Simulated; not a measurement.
# Charge state +1 of V_O (site 2) in SnO2 (P4_2/mnm), part 2 of 2

How does the lattice of SnO2 (P4_2/mnm) respond to V_O (site 2) at charge +1, and which states lie at the filling edge? The model is a cell of 54 host atoms with 1 O taken out.

Plane-wave PAW DFT, r2SCAN; relaxation and single points of a defect supercell at fixed charge in a uniform background.

So far: Starting point; Geometry, r2SCAN.

## Step 2: Geometry, r2SCAN (continued)

Level of this step: plane-wave PAW DFT, r2SCAN; relaxation of all atoms of a defect supercell at fixed charge in a uniform background; PAW set soft_1.

Step by step:

| step | energy less that of the first step (eV) | largest force component (eV/Å) |
| --- | --- | --- |
| 1 | 0.0000 | 1.8301 |
| 2 | -1.2287 | 0.9974 |
| 3 | -1.4561 | 0.0470 |
| 4 | -1.4561 | 0.0462 |
| 5 | -1.4574 | 0.0298 |
| 6 | -1.4573 | 0.0295 |
| 7 | -1.4578 | 0.0162 |

Relaxation step 6 was tried and not accepted.

The atoms that moved most (Å, from the sites as typed, ahead of the random displacement, the mean shift of all atoms taken out):

| atom | dx | dy | dz | length |
| --- | --- | --- | --- | --- |
| Sn41 | -0.089 | -0.089 | -0.001 | 0.126 |
| Sn39 | 0.042 | 0.043 | 0.053 | 0.080 |
| Sn21 | 0.039 | 0.038 | -0.051 | 0.075 |
| O47 | 0.052 | 0.035 | -0.029 | 0.069 |
| O29 | 0.051 | 0.035 | 0.028 | 0.068 |
| O44 | 0.031 | 0.049 | -0.028 | 0.065 |
| O26 | 0.029 | 0.046 | 0.027 | 0.061 |
| O51 | -0.042 | -0.040 | 0.000 | 0.058 |

The largest force component ends at 0.0162 eV/Å, within the tolerance of 0.02 eV/Å. The energy fell by 1.46 eV, counted from the randomly displaced start.

The atoms nearest to the centre after the run:

| atom | distance (Å) |
| --- | --- |
| Sn39 | 2.141 |
| Sn21 | 2.142 |
| Sn41 | 2.185 |
| O53 | 2.570 |
| O47 | 2.848 |
| O29 | 2.853 |
| O44 | 2.855 |
| O26 | 2.863 |
| O45 | 2.885 |
| O27 | 2.888 |
| O48 | 2.893 |
| O30 | 2.899 |

## Step 3: Levels and charges at this geometry

Defect states can disperse in a cell of this size, so the energy is taken again at a 2×2×2 shifted mesh, on the relaxed structure. This run also reports how far each state near the gap is spread, and the spin density at the nuclei.

The sampling is now a 2×2×2 shifted mesh.

Input file qp1_M1.point/input.yaml:

```yaml
crystal:
  checkpoint: "../qp1_M1.relax.run"
  host: checkpoint
total_charge: 1
basis:
  ecutwfc: 500
  xc_grid: 2
hamiltonian:
  xc: r2scan
  pseudopotentials: { kind: paw, paw: { folder: soft_1 } }
kpoints:
  mp_grid: { grid: [2, 2, 2], shift: [0.5, 0.5, 0.5] }
magnetization:
  spin_polarized: true
  initial_magnetization: 1
  spin_locking: { lock_magnetization: hard }
scf:
  occupations: { method: fermi_dirac, width: 0.01 }
  max_iter: 60
output:
  forces: true
  eigenvalues: true
  charged_corrections:
    epsilon: [4.6, 4.6, 4.91]
    static_epsilon: [13.48, 13.48, 10.42]
    defect_position: [0.537295, 0.768648, 0.666667]
  eigenstates: { localisation: true }
  populations: true
  efg: {}
checkpoint:
  read: "../qp1_M1.relax.run"
  write: "../qp1_M1.point.run"
  compress: false
  write_wavefunctions: false
  write_every: 100000
```

Run with:

```sh
$ dft run input.yaml --threads 4 --pin off --max-ram 15073MiB --backend cpu --events-out ev --progress --plain --runs-dir out
```

Numbers of over 12 decimals in the logs are rounded to 6 here.

The program printed:

```text
[...]
crystal.checkpoint: the structure is that of <dir>, a `relax` run, at its step 7: its result, under r2scan at a charge of 1 e; 53 atoms read, 0 with a starting moment; crystal.structure_sha256 for this input is
Sn: output.efg is read without spin–orbit coupling, which moves field gradients at and beside such atoms by some per cent and up to a factor of two; PAW files take it under magnetization.noncollinear and magnetization.spin_orbit
[...]
Crystal: 53 atoms, lattice volume = 652.061 Å³
Basis set: ecut = 500 eV, 16551 PW (Γ), exchange–correlation on 160×100×144 points (8 copies of the dense FFT grid, shifted against one another)
Bands: 284, of which v1, the nominal top of the filled ones, is band 231 counted from 1 (230 counted from 0)
Symmetry: 1 space group operations
[...]
k-points: 4 of 8 (time reversal used)
[...]
Stability of the state it starts from, as read at its close in the collinear treatment: not read, because the mixer in use, unlike msr1, does not test its closes by its own steps (another_mixer); its run was given moments
Starting moments: Σ|m| = 1 μB on 53 of 53 sites; this step starts from the density that it was given
[...]
SCF iter   8: F=-128613.083146 eV  HF=-128613.083146 eV  |F-HF|=1.93e-8  |Δ(HF+E_count)|=   4.32e-8  Δρ=2.00e-6 (↑1.98e-6 ↓2.00e-6)  dr2=5.75e-8  dr2_τ=5.04e-10  dr2_m=3.05e-10  M=1.000 μB ∫|m|=1.088 μB  ethr=2.17e-11  ⟨swp⟩=6.8  Hψ=7562  notcnv=0
SCF 1 converged in 8 iterations: F = -128613.083146 eV  dr2 = 5.75e-8
[...]
this state was not tested for a lower state beside it, because the mixer in use, unlike msr1, does not test its closes by its own steps (another_mixer; see scf.mixing.algorithm and scf.lower_state_search)
SCF converged after 8 iterations
Magnetization: 1.0000 μB (231.0000 up, 230.0000 down)
Absolute magnetization: 1.0966 μB (∫|ρ↑−ρ↓|, with the PAW one-centre terms)
[...]
Per-site moments (μB) at R_I (Å): [(0.000632693, 0.848187), (0.000505953, 0.849352), (0.00156286, 0.847430), [... 50 left out ...]
Free energy (F): -128613.083146 eV
[...]
Internal energy: -128613.083146 eV  (E = F + TS)
E sigma→0 (E₀):  -128613.083146 eV
Fermi energy:    10.587563 (↑ 11.167689, ↓ 9.770750) eV
[...]
--- Forces (eV/Å), atoms counted from 1 ---
  atom   1  Sn     0.00761266     0.00385931    -0.00233782
  atom   2  Sn    -0.00764572    -0.00956798    -0.00228321
  [... 18 atoms left out ...]
  atom  21  Sn     0.02771308     0.03724871    -0.07143321
  [... 4 atoms left out ...]
  atom  26  O      0.01166858     0.01953641     0.01527030
  atom  27  O      0.01900331    -0.01160418     0.02020526
  [... 1 atom left out ...]
  atom  29  O      0.01534599    -0.00383914     0.00608099
  [... 9 atoms left out ...]
  atom  39  Sn     0.02026132     0.01671895     0.06705279
  [... 1 atom left out ...]
  atom  41  Sn    -0.04973947    -0.04722915     0.00905256
  [... 2 atoms left out ...]
  atom  44  O      0.00910306     0.00908837    -0.01434126
  atom  45  O      0.02439394    -0.02411046    -0.01676435
  [... 1 atom left out ...]
  atom  47  O      0.00757267     0.00857254    -0.01162029
  [... 5 atoms left out ...]
  atom  53  O     -0.03647270    -0.03187687    -0.00625312
  max |Σ_I F_I| component: 2.01e-3 eV/Å
--- PAW observables at the nuclei: V_zz in 10²¹ V/m², potentials from the cell's mean, atoms counted from 1 ---
  [... 40 lines on atoms farther from the defect left out ...]
  atom  21  Sn V_zz =   +10.394411   η = 0.1861   by run symmetry: allowed
            electrostatic potential = -8174.634113 V   contact ρ = 1310775.391927 e/Å³   contact ρ_s (e/Å³): all electrons +10.435084, valence +10.147930
  [... 8 lines on atoms farther from the defect left out ...]
  atom  26  O  V_zz =   -10.173888   η = 0.2478   by run symmetry: allowed
[...]
atom  27  O  V_zz =   -10.682666   η = 0.2993   by run symmetry: allowed
[...]
atom  29  O  V_zz =   -10.167325   η = 0.2515   by run symmetry: allowed
[...]
atom  39  Sn V_zz =   +10.482653   η = 0.2048   by run symmetry: allowed
[...]
atom  41  Sn V_zz =    -8.662583   η = 0.8073   by run symmetry: allowed
[...]
atom  44  O  V_zz =   -10.173822   η = 0.2495   by run symmetry: allowed
[...]
atom  45  O  V_zz =   -10.680398   η = 0.2997   by run symmetry: allowed
[...]
atom  47  O  V_zz =   -10.168231   η = 0.2498   by run symmetry: allowed
[...]
atom  53  O  V_zz =   -12.213330   η = 0.0866   by run symmetry: allowed
[...]
F Makov-Payne    = n/a  (the rows are of the electrons' constant alone; dft place-levels tells what screens the charge)
[...]
--- Band table (eV; the first three rows and the last of 8) ---
[...]
[... further k-points left out ...]
--- Löwdin populations: 53 sites ---
  site symbol       q [e]    m [muB]
     0     Sn     12.1332     0.0020
     1     Sn     12.1303     0.0016
  [... 18 atoms left out ...]
    20     Sn     12.3034     0.1823
  [... 4 atoms left out ...]
    25      O      6.8429     0.0244
    26      O      6.8475     0.0330
  [... 1 atom left out ...]
    28      O      6.8428     0.0243
  [... 9 atoms left out ...]
    38     Sn     12.2997     0.1775
  [... 1 atom left out ...]
    40     Sn     12.2560     0.1107
  [... 2 atoms left out ...]
    43      O      6.8429     0.0243
    44      O      6.8476     0.0324
  [... 1 atom left out ...]
    46      O      6.8428     0.0242
  [... 5 atoms left out ...]
    52      O      6.8286     0.0802
  spilling = 0.005000 (of n_electrons = 461.000000)
```

The job ended after 2.5 min (4 threads of Arm Neoverse V2, shared host; peak memory 4.9 GiB; 9.8 min of CPU time).

In the SCF lines HF is the Harris–Foulkes energy and dr2 the Hartree energy of the density residual, in eV; the loop may stop once dr2 is under the threshold and the program's other checks hold. Hψ counts applications of the Hamiltonian.

Under r2SCAN at a 2×2×2 shifted mesh the largest force component on this structure is 0.07 eV/Å.

States next to the filling edge at the first k-point, on the run's own zero (eigenstates.tsv). The participation number counts the atoms that a state is spread over, of 53; bands count from 0.

| spin | band | energy (eV) | occupation | participation | largest share on | share |
| --- | --- | --- | --- | --- | --- | --- |
| down | 224 | 8.107 | 1.00 | 26.3 | O16 | 0.07 |
| down | 225 | 8.178 | 1.00 | 26.4 | O35 | 0.06 |
| down | 226 | 8.218 | 1.00 | 18.7 | O52 | 0.16 |
| down | 227 | 8.295 | 1.00 | 24.9 | O25 | 0.07 |
| down | 228 | 8.376 | 1.00 | 27.2 | O9 | 0.07 |
| down | 229 | 8.522 | 1.00 | 31.1 | O7 | 0.05 |
| down | 230 | 11.108 | 0.00 | 15.7 | Sn21 | 0.14 |
| down | 231 | 12.259 | 0.00 | 36.7 | Sn41 | 0.09 |
| down | 232 | 12.841 | 0.00 | 21.9 | Sn21 | 0.14 |
| down | 233 | 13.422 | 0.00 | 19.1 | Sn39 | 0.16 |
| down | 234 | 13.601 | 0.00 | 42.0 | Sn21 | 0.05 |
| up | 225 | 8.164 | 1.00 | 26.0 | O13 | 0.06 |
| up | 226 | 8.195 | 1.00 | 18.3 | O52 | 0.16 |
| up | 227 | 8.281 | 1.00 | 23.8 | O25 | 0.07 |
| up | 228 | 8.360 | 1.00 | 26.1 | O9 | 0.07 |
| up | 229 | 8.508 | 1.00 | 30.2 | O7 | 0.06 |
| up | 230 | 10.242 | 1.00 | 12.7 | Sn21 | 0.15 |
| up | 231 | 12.134 | 0.00 | 34.1 | Sn41 | 0.10 |
| up | 232 | 12.581 | 0.00 | 16.3 | Sn21 | 0.18 |
| up | 233 | 13.165 | 0.00 | 21.1 | Sn39 | 0.15 |
| up | 234 | 13.479 | 0.00 | 40.7 | Sn41 | 0.07 |
| up | 235 | 13.933 | 0.00 | 38.8 | Sn40 | 0.07 |

Under r2SCAN at the first k-point of a 2×2×2 shifted mesh, the highest filled state is spin up, spread over 13 of 53 atoms, and the lowest empty one, 0.87 eV above it, is spin down, spread over 16 of 53 atoms.

Löwdin populations of the atoms near the centre, and their excess over far atoms of the same element, which can also hold differences between inequivalent host sites (the log counts sites from 0):

| atom | distance from the centre (Å) | electrons | excess |
| --- | --- | --- | --- |
| Sn39 | 2.14 | 12.300 | 0.166 |
| Sn21 | 2.14 | 12.303 | 0.170 |
| Sn41 | 2.18 | 12.256 | 0.123 |
| O53 | 2.57 | 6.829 | -0.027 |
| O47 | 2.85 | 6.843 | -0.013 |
| O29 | 2.85 | 6.843 | -0.013 |
| O44 | 2.85 | 6.843 | -0.012 |
| O26 | 2.86 | 6.843 | -0.012 |

The largest moments in the atoms' spheres: O53 0.07, O30 0.03, O27 0.03, O48 0.03, O45 0.03, Sn21 0.02 μB.

Isotropic hyperfine couplings from the contact spin densities (Fermi contact term with core polarisation, no dipolar part), the largest:

| atom | isotope | distance from the centre (Å) | contact spin density (e/Å³) | A (MHz) |
| --- | --- | --- | --- | --- |
| Sn21 | 119Sn | 2.14 | 10.4 | -2591.9 |
| Sn39 | 119Sn | 2.14 | 10.1 | -2505.9 |
| Sn41 | 119Sn | 2.18 | 4.56 | -1131.9 |
| Sn40 | 119Sn | 4.68 | 1.91 | -475.3 |
| Sn24 | 119Sn | 4.83 | 1.62 | -401.3 |
| Sn6 | 119Sn | 4.82 | 1.59 | -396.1 |
| Sn3 | 119Sn | 4.97 | 0.842 | -209.1 |
| Sn42 | 119Sn | 3.60 | 0.673 | -167.1 |
| Sn5 | 119Sn | 3.80 | 0.641 | -159.1 |
| Sn23 | 119Sn | 3.81 | 0.639 | -158.8 |

From the caveats of place-levels on the r2SCAN run of this state at a 2×2×2 shifted mesh, each cut to its opening words:

- charge +1 (1 μB): it parts from the run at its places by a charge that spreads by about 1.2 Å along one vector (1.1 Å or more is wide), by its potential at epsilon [4.6, 4.6, [...]
- charge +1 (1 μB): its displacements don't fall off away from the defect: farther atoms stand 0.022 Å off the host's places
- charge +1 (1 μB): flagged: stability check not made

## Step 4: What came out

```json
{"charge": "+1", "total moment": "1.00 μB, locked in the input", "energy gained in the first finished relaxation of this state as set up": "1.46 eV, from the randomly displaced start", "largest displacement from the ideal sites": "0.13 Å", "atoms nearest to the centre": "Sn 2.14, Sn 2.14, Sn 2.18, O 2.57, O 2.85, O 2.85, O 2.85, O 2.86, O 2.89, O 2.89, O 2.89, O 2.90 Å", "correction by place-levels, image charge and alignment (r2SCAN)": "0.08 eV", "highest filled state at the first k-point": "spin up, spread over 13 of 53 atoms", "lowest empty state at the first k-point": "0.87 eV above it, spin down, spread over 16 of 53 atoms", "largest contact hyperfine coupling": "-2592 MHz (119Sn, Sn21)"}
```

At charge +1 the cell relaxes by 1.46 eV from its start (a figure that depends in part on that start) in its first finished relaxation; after the last one (r2SCAN) atoms stand up to 0.13 Å from the ideal sites; at the first k-point the highest filled state is spread over 13 of 53 atoms and the lowest empty one lies 0.87 eV above it. place-levels (r2SCAN) holds charge +1 at 1 μB, and puts (+2/+1) at 1.44 eV and (+1/0) at 1.54 eV above the valence top, with a gap of 1.80 eV. The energy fell by 1.458 eV from the randomly displaced start; against the sites as typed, Sn41 ends farthest off, by 0.13 Å, once the mean shift is taken out. Against a neutral run at the same places, place-levels reads the difference in charge as wide (1.24 Å where it is widest against the cell, wide from 1.11 Å); the carrier so read can be that of either run. Limits: the images are only 6.7 Å apart; r2SCAN makes the gap too small and tends to spread out bound carriers; spin–orbit coupling, which can matter with heavy atoms, is left out.

[Logs are printed without paths, hosts, clocks, repeated set-up lines and the standing remarks that a program may print on its own settings, such as how far it seeks lower states.]

[Hosts, paths, dates, database ids (printed as entryN), source tags and the programs' standing remarks are cut or masked in the printed files.]

[A defect's name tells the site on which it was built; relaxed atoms can leave that site.]

[For some hosts the program warned that the k-mesh of the response run may be too coarse for force constants and the static dielectric constant; such warnings are not shown here.]
